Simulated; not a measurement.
**The valence band of CeO2 as photoemission sees it**

Wanted: projected DOS of CeO2, weighted into photoemission and X-ray emission spectra, at several levels of theory.

What experiments report for this system:
- Band energy, valence band edge position from XPS valence band spectrum, before conversion to hydrogen electrode scale: 2.75 eV (XPS valence band spectrum; pure sol-gel CeO2 powder; XPS valence band edge of a sol-gel powder; depends on energy reference and Fermi level position; paper converts it to 2.61 eV versus SHE). “Investigation on the Structural and Photocatalytic Performance of Oxygen-Vacancy-Enriched SnO2-CeO2 Heterostructures”, 2023, pmc:10607804.
- Spin–orbit splitting, Ce3+ 4f 2F5/2 to 2F7/2 electronic transition: 2127 cm⁻¹ (infrared absorption; Ce3+ in reduced ceria, literature band position; literature value from the introduction; Ce3+ defects in reduced ceria, so the transition includes crystal-field effects, not pure spin-orbit splitting). Quoted in “MOF-Derived CeO2 and CeZrOx Solid Solutions: Exploring Ce Reduction through FTIR and NEXAFS Spectroscopy”, 2023, pmc:9865843.
- Band energy, valence band maximum relative to vacuum level: -8.74 eV (UPS, He I 21.2 eV; synthesised powder; UPS cutoff and edge extrapolation on powder; depends on surface condition and dipole). “Observation of Fast Low‐Temperature Oxygen Ion Conduction in CeO2/β"‐Al2O3 Heterostructure”, 2024, pmc:11425223.

Main program and level: unnamed code; DFT, PBE, plane-wave PAW, default files, scalar-relativistic, in the first sound run; inputs show where later runs differ.

In doubt: the elements are of a kind flagged for part-filled d or f shells, though by formal charges that shell is empty here, so the flag may not apply; the elements are of a kind flagged for part-filled d or f shells, though by formal charges that shell is empty here, so the flag may not apply.

## (1) Set-up

Symmetry: Fm-3m, No. 225, cubic system. The conventional cell has a = 5.407 Å, b = 5.407 Å, c = 5.407 Å, α = 90.00°, β = 90.00°, γ = 90.00°. Ce has 8 O at 2.34 Å nearest. O has 4 Ce at 2.34 Å nearest. Farther neighbours and most contacts between anions are not listed.

## (2) Self-consistent run, DOS and bands

First the ground state, then the DOS by atom and shell, which the cross sections turn into spectra. The DOS is taken on a denser mesh than the density.

Input file input.yaml:

```yaml
crystal:
  lattice:
    - [0.0, 2.70365, 2.70365]
    - [2.70365, 0.0, 2.70365]
    - [2.70365, 2.70365, 0.0]
  atoms:
    - { symbol: Ce, position: [0.0, 0.0, 0.0], spin: 1.0 }
    - { symbol: O, position: [0.75, 0.75, 0.75] }
    - { symbol: O, position: [0.25, 0.25, 0.25] }
magnetization:
  spin_polarized: true
kpoints:
  mp_grid: { grid: [8, 8, 8] }
  band_path:
    path:
      - [[0.0, 0.0, 0.0], [0.5, 0.0, 0.5], [0.625, 0.25, 0.625]]
      - [[0.375, 0.375, 0.75], [0.0, 0.0, 0.0], [0.5, 0.5, 0.5], [0.5, 0.25, 0.75], [0.5, 0.0, 0.5]]
    npoints: 15
scf:
  occupations: { method: fermi_dirac, width: 0.02 }
  n_extra_bands: 10
hamiltonian:
  xc: pbe
  pseudopotentials: { kind: paw }
output:
  forces: true
  stress: true
  dos:
    projected: true
    de: 0.05
    e_range: [-36, 12]
    nscf_kmesh: { grid: [14, 14, 14] }
  fatbands: true
```

Launch:

```sh
> dft run input.yaml --threads 2 --pin off --max-ram 4096MiB --backend cpu --events-out ev --progress --plain --runs-dir out
```

Numbers of over 12 decimals in the logs are rounded to 6 here.

What it wrote:

```text
Ce: projections on atomic orbitals take those of the free atom [Kr 4d10] 4f1 5s2 5p6 5d1 6s2, of charge +0.00 (hamiltonian.pseudopotentials.projection_atoms); the dataset's partial waves leave at most 1.4e-5 of an orbital's norm unspanned inside its sphere
scf.n_extra_bands = 10 over 12 filled bands (N_el = 24.0): the run solves 22 bands
Engine: dft, aarch64-unknown-linux-gnu
Pseudopotentials: kind: paw
Pseudopotential: Ce, paw, valence charge 12, recommended cutoff 420 eV (normal), Ce.paw
Pseudopotential: O, paw, valence charge 6, recommended cutoff 420 eV (normal), O.paw
Functional definition: PBE
  parameter kappa = 0.804
  parameter beta = 0.066725
  exchange = pbe_x(kappa = kappa, mu = beta*pi^2/3)
  correlation = pbe_c(beta = beta)
Crystal: 3 atoms, lattice volume = 39.526 Å³
Basis set: ecut = 420 eV, 749 PW (Γ), exchange–correlation on 54×54×54 points (8 copies of the dense FFT grid, shifted against one another)
Bands: 22, of which v1, the nominal top of the filled ones, is band 12 counted from 1 (11 counted from 0)
Symmetry: 48 space group operations
Space group: Fm-3m (ITA 225), of the structure as read, at distance tolerance 3.4e-5 Å
Magnetic group: BNS 225.116 (UNI 1618), of the structure as read, at distance tolerance 3.4e-5 Å
k-points: 29 of 512
Non-local potential: Ce, projectors of the file, l = 0: 3, l = 1: 2, l = 2: 2, l = 3: 3
Non-local potential: O, projectors of the file, l = 0: 2, l = 1: 2, l = 2: 1
PAW form: soft (Blöchl's): semilocal exchange-correlation on the pseudo side does not see the compensation charge
PAW one-centre angular grid: Ce, 590 points (default); XC on 64 Gauss nodes
PAW one-centre angular grid: O, 110 points (default); XC on 64 Gauss nodes
Initial density: superposition of atomic densities (chi_scale 0.1, normalization cell, long waves kept (reshape's long-wave potential 0.00 eV rms))
Starting moments: Σ|m| = 1 μB on 1 of 3 sites
Initial wavefunctions: pseudopotential atomic-orbital guess
Functional: x = pbe(κ = 0.804, μ = 0.219515), c = pbe(β = 0.066725)
SCF iter   1: F=—  HF=-7717.301747 eV  |F-HF|=—  |Δ(HF+E_count)|=         —  Δρ=1.02e-1 (↑1.02e-1 ↓8.83e-2)  dr2=5.37e0  dr2_m=5.54e-1  M=0.000 μB ∫|m|=0.047 μB  β_m=0.30  ethr=3.10e-3  ⟨swp⟩=6.0  Hψ=5683  notcnv=0
Mixer restart at iter 1: flushing history
preconditioner: auto → none  [insulator: Δε(μ)=2.931 eV  Ē_g=12.658 eV  σ=0.020 eV  W_gap=1.00  n_scr=14 (ndim 8)  ℏωp=27.7 eV  f_vac=0.002  D(μ)=0.00/eV (n_scr^D=0)  ε∞_Penn≈5.8]
SCF iter   2: F=—  HF=-7716.201045 eV  |F-HF|=—  |Δ(HF+E_count)|=    1.10e0  Δρ=6.08e-2 (↑5.92e-2 ↓6.08e-2)  dr2=1.22e0  dr2_m=2.72e-1  M=0.000 μB ∫|m|=0.045 μB  β_m=0.42  ethr=3.10e-3  ⟨swp⟩=3.6  Hψ=3402  notcnv=0  defer=160
SCF iter   3: F=—  HF=-7715.840294 eV  |F-HF|=—  |Δ(HF+E_count)|=   3.61e-1  Δρ=2.62e-2 (↑2.33e-2 ↓2.62e-2)  dr2=2.98e-1  dr2_m=5.24e-2  M=0.000 μB ∫|m|=0.027 μB  β_m=0.44  ethr=3.10e-3  ⟨swp⟩=3.0  Hψ=2692  notcnv=0  defer=160
SCF iter   4: F=—  HF=-7715.792430 eV  |F-HF|=—  |Δ(HF+E_count)|=   4.79e-2  Δρ=7.99e-3 (↑3.65e-3 ↓7.99e-3)  dr2=1.95e-2  dr2_m=3.79e-3  M=0.000 μB ∫|m|=0.015 μB  β_m=0.56  ethr=1.24e-3  ⟨swp⟩=3.4  Hψ=2573  notcnv=0  defer=165
SCF iter   5: F=—  HF=-7715.801022 eV  |F-HF|=—  |Δ(HF+E_count)|=   8.59e-3  Δρ=1.13e-3 (↑8.12e-4 ↓1.13e-3)  dr2=3.09e-4  dr2_m=1.12e-4  M=0.000 μB ∫|m|=0.007 μB  β_m=0.70  ethr=8.11e-5  ⟨swp⟩=3.0  Hψ=2846  notcnv=0  defer=167
SCF iter   6: F=—  HF=-7715.802165 eV  |F-HF|=—  |Δ(HF+E_count)|=   1.14e-3  Δρ=5.66e-4 (↑3.85e-4 ↓5.66e-4)  dr2=3.39e-4  dr2_m=5.86e-6  M=0.000 μB ∫|m|=0.003 μB  β_m=0.85  ethr=1.29e-6  ⟨swp⟩=2.0  Hψ=2462  notcnv=0  defer=167
SCF iter   7: F=—  HF=-7715.802543 eV  |F-HF|=—  |Δ(HF+E_count)|=   3.78e-4  Δρ=2.12e-4 (↑1.28e-4 ↓2.12e-4)  dr2=4.47e-5  dr2_m=8.70e-7  M=0.000 μB ∫|m|=0.001 μB  β_m=0.93  ethr=1.29e-6  ⟨swp⟩=2.1  Hψ=2389  notcnv=0  defer=167
SCF iter   8: F=—  HF=-7715.803681 eV  |F-HF|=—  |Δ(HF+E_count)|=   1.14e-3  Δρ=4.30e-5 (↑3.68e-5 ↓4.30e-5)  dr2=2.77e-6  dr2_m=1.78e-8  M=0.000 μB ∫|m|=0.000 μB  β_m=0.96  ethr=1.86e-7  ⟨swp⟩=2.0  Hψ=2386  notcnv=0  defer=167
SCF iter   9: F=—  HF=-7715.803685 eV  |F-HF|=—  |Δ(HF+E_count)|=   4.23e-6  Δρ=3.14e-6 (↑3.14e-6 ↓2.36e-6)  dr2=9.11e-10  dr2_m=2.33e-9  M=0.000 μB ∫|m|=0.000 μB  β_m=0.96  ethr=1.15e-8  ⟨swp⟩=2.0  Hψ=1972  notcnv=0  defer=167
SCF iter  10: F=—  HF=-7715.803685 eV  |F-HF|=—  |Δ(HF+E_count)|=  7.99e-10  Δρ=2.53e-6 (↑2.53e-6 ↓1.54e-6)  dr2=7.63e-9  dr2_m=1.28e-10  M=0.000 μB ∫|m|=0.000 μB  β_m=0.96  ethr=3.80e-12  ⟨swp⟩=2.9  Hψ=2244  notcnv=0  defer=167
SCF iter  11: F=-7715.803685 eV  HF=-7715.803685 eV  |F-HF|=7.82e-11  |Δ(HF+E_count)|=   7.60e-9  Δρ=3.70e-7 (↑3.70e-7 ↓2.85e-7)  dr2=9.30e-11  dr2_m=2.09e-12  M=0.000 μB ∫|m|=0.000 μB  ethr=3.80e-12  ⟨swp⟩=7.2  Hψ=6030  notcnv=0
SCF 1 converged in 11 iterations: F = -7715.803685 eV  dr2 = 9.30e-11
  greatest PAW one-centre occupation: 0.988 electrons in one spin orbital (limit 2), on the Ce atom at site 0 (counted from 0), in its partial waves of l = 0
WARN: the starting moments were not kept: the SCF closed with an absolute magnetisation of 1.7e-6 μB, where they sum to 1 μB in size (1 site). That is at most 0.1 of that sum. Measured as dr2_m measures the in/out step, that magnetisation stands 1.0e-12 eV from none, at or under the dr2_threshold of 1.0e-7 eV: it is no larger than a step whose dr2_m would equal this threshold. The system may hold no moment; this SCF  [...]
NSCF: frozen V_eff on 92 k-points
NSCF: frozen V_eff on 104 k-points
SCF converged after 11 iterations
Magnetization: 0.0000 μB (12.0000 up, 12.0000 down)
Absolute magnetization: 0.0000 μB (∫|ρ↑−ρ↓|, with the PAW one-centre terms)
Spin contamination: 0.0000 ħ² per cell (⟨S²⟩ above its minimum at these occupations)
Per-site moments (μB) at R_I (Å): [(-4.4344615429224774e-7, 0.965840), (4.324383751941231e-7, 0.965840), (4.324383751217573e-7, 0.965840)]
Free energy (F): -7715.803685 eV
Harris-Foulkes:  -7715.803685 eV  (|F-HF|=7.82e-11)
Internal energy: -7715.803685 eV  (E = F + TS)
E sigma→0 (E₀):  -7715.803685 eV
Fermi energy:    12.233350 eV
--- Per-component energies (eV) ---
  E_band       = 32.013963
  E_kinetic    = 740.508993
  E_local      = -918.587313  (includes V_loc(G=0)·N_el)
  E_nonlocal   = 31.555829
  E_hartree    = 327.460679
  E_xc         = -380.206776
  E_vxc        = -448.057901  (∫ρ·V_xc dr)
  E_paw        = -5785.924114  (= ΣΔE_a)
  E_vpaw       = -28.331899  (= ΣTr[D̂ρ^β])
  E_aug_tail   = 0.004861  (compensation charges beyond the density's cutoff)
  E_ewald      = -1730.615845
  E_smearing   = -0.000000  (= −TS)
  E_closure    = -0.000000  (closes the sum)
  Σ components = -7715.803685   (vs F -7715.803685, Δ=0.00e0)
--- Forces (eV/Å), atoms counted from 1 ---
  atom   1  Ce    -0.00000000    -0.00000000     0.00000000
  atom   2  O      0.00000000     0.00000000     0.00000000
  atom   3  O     -0.00000000     0.00000000     0.00000000
  max |Σ_I F_I| component: 1.85e-17 eV/Å
--- Stress (GPa, compression-positive) ---
        5.863778      -0.000000       0.000000
        0.000000       5.863778      -0.000000
        0.000000      -0.000000       5.863778
  P = ⅓ Tr σ = 5.8638 GPa (58.638 kbar)
--- Band table (eV; the first three rows and the last of 58) ---
  k-point 0 ↑: bands = [... 8 lower, 7.3436, 10.6193, 10.6193, 10.6193, 13.5628, 13.5628, 13.5628, 13.8154, ... 6 higher]
  k-point 1 ↑: bands = [... 8 lower, 7.7400, 10.4790, 10.5621, 10.5621, 13.5473, 13.5473, 13.5642, 13.8351, ... 6 higher]
  k-point 2 ↑: bands = [... 8 lower, 8.6747, 10.2298, 10.4571, 10.4571, 13.4957, 13.4957, 13.5676, 13.7406, ... 6 higher]
  k-point 28 ↓: bands = [... 8 lower, 10.1742, 10.1742, 10.4963, 10.5547, 13.3032, 13.4268, 13.4268, 13.6737, ... 6 higher]
```

Wall time 6.7 s (2 threads of Arm Neoverse V2, shared host); peak memory 0.37 GiB; 13 s of CPU time.

Reading the cycles: dr2 is the Hartree energy of the density residual (eV), the measure of convergence; HF is the Harris–Foulkes estimate of the energy, which meets the free energy F at convergence.

This step gave:

```yaml
free_energy: -7715.8037 eV
fermi_energy: 12.23 eV
symmetry_operations: 48
pressure: 5.864 GPa
gap_on_the_k_mesh: 1.992 eV
zero_of_energy: valence-band maximum
share_of_occupied_states_in_no_projected_shell: 0.0017 of the occupied states in the window
gap_on_the_path: 1.983 eV
least_direct_gap_on_the_path: 2.071 eV
valence_top_on_path: 0.0091 eV
```

Electronic bands along the path, in eV, zero at the valence-band maximum; # counts the bands kept:

| point | up #4 | up #5 | up #6 | up #7 | down #4 | down #5 | down #6 | down #7 |
| --- | --- | --- | --- | --- | --- | --- | --- | --- |
| Γ | -3.90 | -0.62 | -0.62 | -0.62 | -3.90 | -0.62 | -0.62 | -0.62 |
| 0.47 of the way | -2.54 | -2.29 | -0.30 | -0.30 | -2.54 | -2.29 | -0.30 | -0.30 |
| X | -1.19 | -0.81 | -0.81 | -0.63 | -1.19 | -0.81 | -0.81 | -0.63 |
| 0.47 of the way | -1.22 | -0.97 | -0.71 | -0.62 | -1.22 | -0.97 | -0.71 | -0.62 |
| U | -1.44 | -1.29 | -0.77 | -0.32 | -1.44 | -1.29 | -0.77 | -0.32 |
| jump to K | -1.44 | -1.29 | -0.77 | -0.32 | -1.44 | -1.29 | -0.77 | -0.32 |
| 0.47 of the way | -2.04 | -1.62 | -1.21 | -0.11 | -2.04 | -1.62 | -1.21 | -0.11 |
| Γ | -3.90 | -0.62 | -0.62 | -0.62 | -3.90 | -0.62 | -0.62 | -0.62 |
| 0.47 of the way | -2.70 | -0.98 | -0.77 | -0.77 | -2.70 | -0.98 | -0.77 | -0.77 |
| L | -1.27 | -1.22 | -0.80 | -0.80 | -1.27 | -1.22 | -0.80 | -0.80 |
| 0.53 of the way | -2.13 | -1.09 | -0.90 | -0.21 | -2.13 | -1.09 | -0.90 | -0.21 |
| W | -1.07 | -1.07 | -0.74 | -0.69 | -1.07 | -1.07 | -0.74 | -0.69 |
| 0.47 of the way | -1.16 | -0.92 | -0.78 | -0.65 | -1.16 | -0.92 | -0.78 | -0.65 |
| X | -1.19 | -0.81 | -0.81 | -0.63 | -1.19 | -0.81 | -0.81 | -0.63 |

Of the projections kept (Ce p, Ce d, Ce f, O s, O p, not projected), the largest for each band there; the rest of the weight can lie on other orbitals:

| point | up #4 | up #5 | up #6 | up #7 | down #4 | down #5 | down #6 | down #7 |
| --- | --- | --- | --- | --- | --- | --- | --- | --- |
| Γ | O p 0.68 | O p 0.73 | O p 0.73 | O p 0.73 | O p 0.68 | O p 0.73 | O p 0.73 | O p 0.73 |
| X | O p 0.80 | O p 0.85 | O p 0.85 | O p 0.74 | O p 0.80 | O p 0.85 | O p 0.85 | O p 0.74 |
| U | O p 0.79 | O p 0.77 | O p 0.76 | O p 0.89 | O p 0.79 | O p 0.77 | O p 0.76 | O p 0.89 |
| K | O p 0.79 | O p 0.77 | O p 0.76 | O p 0.89 | O p 0.79 | O p 0.77 | O p 0.76 | O p 0.89 |
| Γ | O p 0.68 | O p 0.73 | O p 0.73 | O p 0.73 | O p 0.68 | O p 0.73 | O p 0.73 | O p 0.73 |
| L | O p 0.81 | O p 0.89 | O p 0.76 | O p 0.76 | O p 0.81 | O p 0.89 | O p 0.76 | O p 0.76 |

The DOS has structure finer than the step of the table below, so its rows give means over 1 eV, whole bins alone (the curve runs from -33.9 to 6.61 eV). Peaks (eV: height): total -32.2: 12.7, -0.3: 5.92, 2.3: 26.5, 2.6: 16.3; O 2p -2.9: 3.27, -2.1: 3.48, -0.8: 4.36, -0.3: 4.96; Ce 5d -2.9: 1.09, 6.3: 3.54, 6.5: 3.15; Ce 5p -18.3: 1.63, -14.9: 4.39, -12.5: 1.45; Ce 4f 2.3: 25.8, 2.6: 14.4.

Table of DOS by E, zero at the valence-band maximum; means over each step; 7 of 9 lines; values in states/eV/cell:

| E (eV) | total | O 2p | Ce 5d | Ce 5p | Ce 4f | O 2s | Ce 6p |
| --- | --- | --- | --- | --- | --- | --- | --- |
| -33 | 0 | 0 | 0 | 0 | 0 | 0 | 0 |
| -32 | 2.00 | 0.0541 | 0.0454 | 2.7e-4 | 4.1e-4 | 0.0119 | 0 |
| -31 | 0 | 0 | 0 | 0 | 0 | 0 | 0 |
| -30 | 0 | 0 | 0 | 0 | 0 | 0 | 0 |
| -29 | 0 | 0 | 0 | 0 | 0 | 0 | 0 |
| -28 | 0 | 0 | 0 | 0 | 0 | 0 | 0 |
| -27 | 0 | 0 | 0 | 0 | 0 | 0 | 0 |
| -26 | 0 | 0 | 0 | 0 | 0 | 0 | 0 |
| -25 | 0 | 0 | 0 | 0 | 0 | 0 | 0 |
| -24 | 0 | 0 | 0 | 0 | 0 | 0 | 0 |
| -23 | 0 | 0 | 0 | 0 | 0 | 0 | 0 |
| -22 | 0 | 0 | 0 | 0 | 0 | 0 | 0 |
| -21 | 0 | 0 | 0 | 0 | 0 | 0 | 0 |
| -20 | 0 | 0 | 0 | 0 | 0 | 0 | 0 |
| -19 | 0.215 | 0.00153 | 0.00712 | 0.0885 | 9.7e-4 | 0.112 | 0 |
| -18 | 1.98 | 0.0354 | 0.119 | 0.739 | 0.00603 | 0.962 | 0 |
| -17 | 1.22 | 0.0215 | 0.160 | 0.345 | 0.00333 | 0.644 | 0 |
| -16 | 0.574 | 0.00580 | 0.0690 | 0.0891 | 0.00629 | 0.396 | 0 |
| -15 | 2.48 | 0.140 | 0.0197 | 2.24 | 0.00223 | 0.0725 | 0 |
| -14 | 1.32 | 0.0491 | 0.0506 | 0.879 | 0.00301 | 0.333 | 0 |
| -13 | 1.32 | 0.0385 | 0.0401 | 0.766 | 0.00504 | 0.446 | 0 |
| -12 | 0.894 | 0.0164 | 0.0177 | 0.502 | 0.00488 | 0.345 | 0 |
| -11 | 0.00402 | 7.0e-6 | 1.4e-5 | 0.00227 | 0 | 0.00169 | 0 |
| -10 | 0 | 0 | 0 | 0 | 0 | 0 | 0 |
| -9 | 0 | 0 | 0 | 0 | 0 | 0 | 0 |
| -8 | 0 | 0 | 0 | 0 | 0 | 0 | 0 |
| -7 | 0 | 0 | 0 | 0 | 0 | 0 | 0 |
| -6 | 0 | 0 | 0 | 0 | 0 | 0 | 0 |
| -5 | 0 | 0 | 0 | 0 | 0 | 0 | 0 |
| -4 | 0.316 | 0.211 | 0.0900 | 0 | 0.00214 | 5.4e-4 | 0.00192 |
| -3 | 2.91 | 2.04 | 0.688 | 0 | 0.0500 | 0.0117 | 0.0581 |
| -2 | 2.98 | 2.25 | 0.375 | 0 | 0.172 | 0.0251 | 0.0851 |
| -1 | 3.95 | 3.07 | 0.175 | 0 | 0.543 | 0.0129 | 0.105 |
| 0 | 1.85 | 1.54 | 0.0428 | 0 | 0.200 | 0.00144 | 0.0480 |
| 1 | 0 | 0 | 0 | 0 | 0 | 0 | 0 |
| 2 | 8.33 | 0.157 | 0.0493 | 0 | 8.10 | 0.00803 | 0.00364 |
| 3 | 5.67 | 0.685 | 0.0479 | 0 | 4.85 | 0.0392 | 0.0152 |
| 4 | 0 | 0 | 0 | 0 | 0 | 0 | 0 |
| 5 | 0 | 0 | 0 | 0 | 0 | 0 | 0 |
| 6 | 1.58 | 0.294 | 1.22 | 0 | 0.0213 | 0.0124 | 0.00245 |

Simulated valence spectra by photon energy, shown to 13 eV, since a deeper line would dwarf them at some energies; the 100 % can be that line's tail at the edge; this run's widths, added to any smearing of the DOS itself: Gaussian 0.1 eV, Lorentzian 0.05 eV. Table of intensity by binding energy, zero at the valence-band maximum; values in % of the maximum within 13 eV:

| binding energy (eV) | 21.2 eV | 40.8 eV | 250 eV | 1486.7 eV | 5950 eV |
| --- | --- | --- | --- | --- | --- |
| -1.0 | 0.445 | 0.425 | 0.345 | 0.157 | 0.0402 |
| -0.5 | 0.966 | 0.936 | 0.762 | 0.319 | 0.0655 |
| 0.0 | 16.4 | 16.3 | 12.7 | 4.57 | 0.612 |
| 0.5 | 72.2 | 71.5 | 63.1 | 24.2 | 3.42 |
| 1.0 | 86.1 | 84.2 | 78.4 | 32.0 | 4.97 |
| 1.5 | 51.6 | 47.9 | 36.7 | 16.9 | 3.68 |
| 2.0 | 75.2 | 65.5 | 40.9 | 22.3 | 6.30 |
| 2.5 | 52.1 | 40.7 | 21.0 | 16.2 | 5.36 |
| 3.0 | 84.0 | 62.6 | 28.5 | 26.2 | 9.52 |
| 3.5 | 31.1 | 22.4 | 9.69 | 10.1 | 3.81 |
| 4.0 | 1.94 | 1.42 | 0.664 | 0.658 | 0.264 |
| 4.5 | 0.484 | 0.387 | 0.218 | 0.187 | 0.0849 |
| 5.0 | 0.277 | 0.230 | 0.140 | 0.125 | 0.0659 |
| 5.5 | 0.186 | 0.160 | 0.103 | 0.100 | 0.0609 |
| 6.0 | 0.136 | 0.120 | 0.0817 | 0.0892 | 0.0611 |
| 6.5 | 0.104 | 0.0961 | 0.0686 | 0.0853 | 0.0645 |
| 7.0 | 0.0825 | 0.0802 | 0.0604 | 0.0862 | 0.0705 |
| 7.5 | 0.0673 | 0.0696 | 0.0555 | 0.0910 | 0.0793 |
| 8.0 | 0.0560 | 0.0626 | 0.0532 | 0.0999 | 0.0913 |
| 8.5 | 0.0474 | 0.0586 | 0.0533 | 0.114 | 0.108 |
| 9.0 | 0.0407 | 0.0573 | 0.0562 | 0.135 | 0.131 |
| 9.5 | 0.0353 | 0.0591 | 0.0627 | 0.166 | 0.166 |
| 10.0 | 0.0309 | 0.0653 | 0.0753 | 0.218 | 0.220 |
| 10.5 | 0.0274 | 0.0799 | 0.100 | 0.311 | 0.316 |
| 11.0 | - | 0.118 | 0.164 | 0.530 | 0.541 |
| 11.5 | - | 0.868 | 1.50 | 4.79 | 4.80 |
| 12.0 | - | 4.74 | 7.89 | 26.1 | 26.4 |
| 12.5 | - | 18.7 | 30.7 | 99.2 | 99.4 |

Maxima picked by a test of local sharpness, so broad peaks and shoulders can be missing; peaks within 0.45 eV of a curve's cut are left out. Valence peaks, by row, the first 40 of 43 rows:

| photon energy (eV) | binding energy (eV) | height (% of the maximum within 13 eV) | main shell | its share (%) |
| --- | --- | --- | --- | --- |
| 21.2 | 2.862 | 98.54 | O 2p | 69.62 |
| 21.2 | 2.062 | 83.7 | O 2p | 82.76 |
| 21.2 | 1.062 | 86.68 | O 2p | 90.58 |
| 21.2 | 0.8623 | 100 | O 2p | 93.03 |
| 21.2 | 0.2623 | 99.16 | O 2p | 95.49 |
| 40.8 | 18.26 | 25.01 | Ce 5p | 47.58 |
| 40.8 | 17.41 | 9.071 | O 2s | 41.19 |
| 40.8 | 14.96 | 40.01 | Ce 5p | 85.37 |
| 40.8 | 12.46 | 18.83 | Ce 5p | 61.5 |
| 40.8 | 2.862 | 73.9 | O 2p | 89.05 |
| 40.8 | 2.062 | 72.59 | O 2p | 91.54 |
| 40.8 | 1.062 | 84.04 | O 2p | 89.62 |
| 40.8 | 0.8623 | 100 | O 2p | 89.24 |
| 40.8 | 0.2623 | 97.71 | O 2p | 92.97 |
| 250 | 32.16 | 76.94 | Ce 5s | 94.84 |
| 250 | 18.26 | 49.49 | O 2s | 76 |
| 250 | 17.36 | 18 | O 2s | 78.42 |
| 250 | 14.96 | 30.29 | Ce 5p | 90.06 |
| 250 | 12.46 | 31.12 | O 2s | 64.26 |
| 250 | 2.862 | 33.79 | O 2p | 70.78 |
| 250 | 2.062 | 44.53 | O 2p | 54.23 |
| 250 | 0.8123 | 100 | Ce 4f | 66.96 |
| 250 | 0.3123 | 75.74 | Ce 4f | 56.44 |
| 1487 | 32.16 | 421.1 | Ce 5s | 98.27 |
| 1487 | 18.26 | 130.3 | Ce 5p | 55.09 |
| 1487 | 17.41 | 45.65 | Ce 5p | 48.46 |
| 1487 | 14.96 | 208.2 | Ce 5p | 98.96 |
| 1487 | 12.46 | 100 | Ce 5p | 69.86 |
| 1487 | 2.862 | 30.52 | Ce 5d | 69.52 |
| 1487 | 2.062 | 24.67 | Ce 5d | 40.37 |
| 1487 | 1.062 | 31.86 | Ce 4f | 61.3 |
| 1487 | 0.8123 | 38.81 | Ce 4f | 69.66 |
| 1487 | 0.3123 | 28.09 | Ce 4f | 61.45 |
| 5950 | 32.16 | 709.2 | Ce 5s | 99.38 |
| 5950 | 18.26 | 115.6 | Ce 5p | 77.19 |
| 5950 | 17.61 | 38.48 | Ce 5p | 73.22 |
| 5950 | 14.96 | 257 | Ce 5p | 99.7 |
| 5950 | 12.46 | 100 | Ce 5p | 86.86 |
| 5950 | 2.862 | 11.06 | Ce 5d | 80.71 |
| 5950 | 2.112 | 7.152 | Ce 5d | 60.76 |

(Continued in part 2 of 5.)

[Logs are printed without paths, hosts, clocks, repeated set-up lines and the standing remarks that a program may print on its own settings, such as how far it seeks lower states.]

[Hosts, paths, dates, database ids (printed as entryN), source tags and the programs' standing remarks are cut or masked in the printed files.]

[Maps of the electrostatic potential energy from the program leave out the sawtooth potential of an applied field or a dipole correction, so their vacuum need not be flat; work functions include it.]

[Peak lists hold at most the 14 tallest peaks of each spectrum; further lines can be left out.]
